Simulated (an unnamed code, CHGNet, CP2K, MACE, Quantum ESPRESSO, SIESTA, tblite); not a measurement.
# How stiff is I-4 (COD entry) Al2CdS4, size series (56 atoms)? Programs compared

Aim: pressure against volume for I-4 (COD entry) Al2CdS4, size series (56 atoms), with plane waves as the reference.

The results are calculated values.

**1. The structure**

The cell holds 56 atoms (16 Al, 8 Cd and 32 S), with edges of 11.13, 11.13 and 10.32 Å. Recipe: I-4 (COD entry) Al2CdS4 (cell 5.564, 5.564, 10.32, 90, 90, 90), 2 x 2 x 1 conventional cells; every coordinate displaced by a Gaussian of 0.08 Å. Then the atoms were relaxed with MACE MP-0b3 medium in the fixed cell.

Bonds by pair of elements; cutoffs follow the first minimum of g(r), held within bounds set by covalent radii, and pairs that aren't listed don't count as bonded:

| pair A-B | cutoff (Å) | bonds | mean length (Å) | spread (Å) | shortest (Å) | B about A | A about B |
| --- | --- | --- | --- | --- | --- | --- | --- |
| S-Al | 2.68 | 64 | 2.27 | 0.002 | 2.27 | 2 | 4 |
| S-Cd | 2.98 | 32 | 2.56 | 0.003 | 2.55 | 1 | 4 |

**2. The reference input**

Quantum ESPRESSO 7.5: Kohn-Sham DFT, PBE, SSSP efficiency 1.3.0 pseudopotentials, plane waves. Its input, pw.in, for the unchanged cell:

```
&control
  calculation = 'scf'
  pseudo_dir = './pseudo'
  outdir = './tmp'
  disk_io = 'none'
  tprnfor = .true.
  tstress = .true.
/
&system
  ibrav = 0
  nat = 56
  ntyp = 3
  ecutwfc = 60
  ecutrho = 480
  nosym = .true.
  occupations = 'smearing'
  smearing = 'fd'
  degauss = 0.003675
/
&electrons
  conv_thr = 2.8e-07
  electron_maxstep = 100
  mixing_beta = 0.2
  mixing_mode = 'local-TF'
  diagonalization = 'david'
/
ATOMIC_SPECIES
Al 26.982 Al.upf
Cd 112.414 Cd.upf
S 32.060 S.upf
CELL_PARAMETERS angstrom
11.12800 0.00000 0.00000
0.00000 11.12800 0.00000
0.00000 0.00000 10.32000
ATOMIC_POSITIONS crystal
Al 0.99997 0.24947 0.24844
Al 0.25050 0.00093 0.74885
Al 0.00067 0.99977 0.99887
Al 0.24972 0.24982 0.49900
[... 50 atom lines left out ...]
S 0.86617 0.63865 0.36304
S 0.63413 0.86088 0.36357
K_POINTS gamma
```

```console
$ OMP_NUM_THREADS=1 mpirun -np 2 pw.x -in pw.in > output.txt
```

Elapsed: 5.1 min, on 2 MPI ranks of Arm Neoverse V2, shared host; peak memory 4.2 GiB; 10 min of CPU time.

It converged with an r.m.s. force component of 0.024 eV/Å and a pressure of 0.97 GPa.

**3. The levels**

Every level solves the same cells as single points. CPU time is summed over a level's finished runs, on a host shared with the other runs, so it is rough; the force column is the median over cells of the r.m.s. difference of force components from the reference.

| level | basis or training data | k-points | runs finished | CPU time | peak memory (GiB) | force difference (meV/Å) |
| --- | --- | --- | --- | --- | --- | --- |
| QE, PBE | plane waves, SSSP efficiency, 60/480 Ry | Γ | 5 of 5 | 55 min | 4.5 | reference |
| CP2K double zeta, PBE | DZVP-MOLOPT-SR, GTH-PBE potentials, 800 Ry | Γ | 5 of 5 | - | - | 57 |
| SIESTA DZP, PBE | DZP orbitals, shift 0.01 Ry, mesh 300 Ry | Γ | 5 of 5 | - | - | 109 |
| tblite GFN1-xTB | tight binding with its own dispersion term | Γ | 5 of 5 | - | - | 319 |
| CHGNet r2SCAN | trained on r2SCAN plane-wave data | - | 5 of 5 | - | - | 51 |
| MACE MP-0b3 medium | trained on PBE(+U) plane-wave data | - | 5 of 5 | - | - | 17 |

The reference's own r.m.s. force component runs from 24 to 176 meV/Å over these cells. MACE MP-0b3 medium relaxed the atoms, so in the cells that it relaxed its own forces are small, and its entry isn't an independent test there.

**4. Pressure against volume**

The cell is scaled evenly with fractional positions held. The unchanged volume is 22.821 Å³ an atom. Pressures in GPa:

| level | -6 % | -3 % | 0 | +3 % | +6 % |
| --- | --- | --- | --- | --- | --- |
| QE, PBE | 5.97 | 3.26 | 0.97 | -1.02 | -2.69 |
| CP2K double zeta, PBE | 5.98 | 3.30 | 1.02 | -0.94 | -2.61 |
| SIESTA DZP, PBE | 5.92 | 3.16 | 0.77 | -1.26 | -3.00 |
| tblite GFN1-xTB | 4.24 | 1.75 | -0.34 | -2.10 | -3.59 |
| CHGNet r2SCAN | 3.24 | 0.89 | -0.54 | -1.96 | -3.06 |
| MACE MP-0b3 medium | 5.62 | 2.90 | 0.59 | -1.36 | -3.02 |

Energy less that of the unchanged cell at the same level, in meV an atom:

| level | -6 % | -3 % | +3 % | +6 % |
| --- | --- | --- | --- | --- |
| QE, PBE | 28.52 | 8.93 | 0.18 | 8.14 |
| CP2K double zeta, PBE | 28.77 | 9.10 | -0.06 | 7.61 |
| SIESTA DZP, PBE | 27.47 | 8.31 | 1.18 | 10.38 |
| tblite GFN1-xTB | 15.48 | 2.86 | 5.35 | 17.60 |
| CHGNet r2SCAN | 9.23 | 0.62 | 5.31 | 16.31 |
| MACE MP-0b3 medium | 25.37 | 7.32 | 1.76 | 11.23 |

**5. Moduli**

From the three volumes nearest the unchanged one: B from the slope of pressure against ln V and from the curvature of the energy, the pressure that the slope of the energy implies, and the volume change at which the printed pressure crosses zero (a dash if it doesn't within the range).

| level | B from pressures (GPa) | B from energies (GPa) | printed pressure (GPa) | pressure from energies (GPa) | zero pressure at (%) |
| --- | --- | --- | --- | --- | --- |
| QE, PBE | 71.3 | 71.1 | 0.97 | 1.02 | +1.5 |
| CP2K double zeta, PBE | 70.7 | 70.5 | 1.02 | 1.07 | +1.5 |
| SIESTA DZP, PBE | 73.7 | 74.0 | 0.77 | 0.83 | +1.1 |
| tblite GFN1-xTB | 64.2 | 64.0 | -0.34 | -0.29 | -0.5 |
| CHGNet r2SCAN | 47.5 | 46.3 | -0.54 | -0.55 | -1.1 |
| MACE MP-0b3 medium | 71.0 | 70.9 | 0.59 | 0.65 | +0.9 |

As a check by hand on the reference: from -3 to +3 % the pressure falls by 4.28 GPa while ln V grows by 0.0600, a ratio of 71.3 GPa.

Gap between the highest filled and the lowest empty level on the runs' k-points, in eV:

| level | -6 % | -3 % | 0 | +3 % | +6 % |
| --- | --- | --- | --- | --- | --- |
| QE, PBE | 3.11 | 2.96 | 2.81 | 2.67 | 2.53 |
| CP2K double zeta, PBE | 3.09 | 2.93 | 2.77 | 2.62 | 2.48 |
| SIESTA DZP, PBE | 3.34 | 3.18 | 3.02 | 2.86 | 2.71 |

**6. Findings**

The plane-wave reference (PBE) gives a bulk modulus of 71.3 GPa from its pressures, at a volume where its pressure is 0.97 GPa; that pressure crosses zero at +1.5 %. Other programs at PBE: CP2K double zeta, PBE 70.7 GPa (-1 %) and SIESTA DZP, PBE 73.7 GPa (+3 %); their pressures lie -0.20 to +0.05 GPa from the reference's. Learned potentials: CHGNet r2SCAN 47.5 GPa (-33 %) and MACE MP-0b3 medium 71.0 GPa (+0 %); their pressures lie -1.51 to -0.38 GPa from the reference's.

Tight binding: tblite GFN1-xTB 64.2 GPa (-10 %); its pressure lies -1.31 GPa from the reference's. Moduli from the energies run from 46 to 74 GPa, within 10 % of those from pressures. The reference's gap falls as the cell grows, from 3.11 eV at -6 % to 2.53 eV at +6 %.

Caveats: Atoms are held in fractional coordinates, so these moduli are upper bounds to relaxed ones. Three points at finite strain give rough moduli, at the given volume rather than at zero pressure. Pressures at a fixed plane-wave cutoff or in a small atom-centred basis hold some basis error. The reference samples only Γ, in a cell whose shortest periodic width is 10 Å. The reference isn't exact: its cutoffs and mesh weren't converged further here. SIESTA's automatically made basis is far from complete, and its potentials were converted by us (checked for H, C, O, Si, Ge and Ca alone). The learned potentials mimic data converged in k, so the sampling error of the reference's coarse mesh counts against them here, while programs on the same mesh share it. Spin–orbit coupling is left out. Where levels are smeared, the DFT runs use Fermi–Dirac occupations at 580 K (0.05 eV), and energies are free energies.

[Logs are printed without paths, hosts, clocks, repeated set-up lines and the standing remarks that a program may print on its own settings, such as how far it seeks lower states.]

[Hosts, paths, dates, database ids (printed as entryN), source tags and the programs' standing remarks are cut or masked in the printed files.]
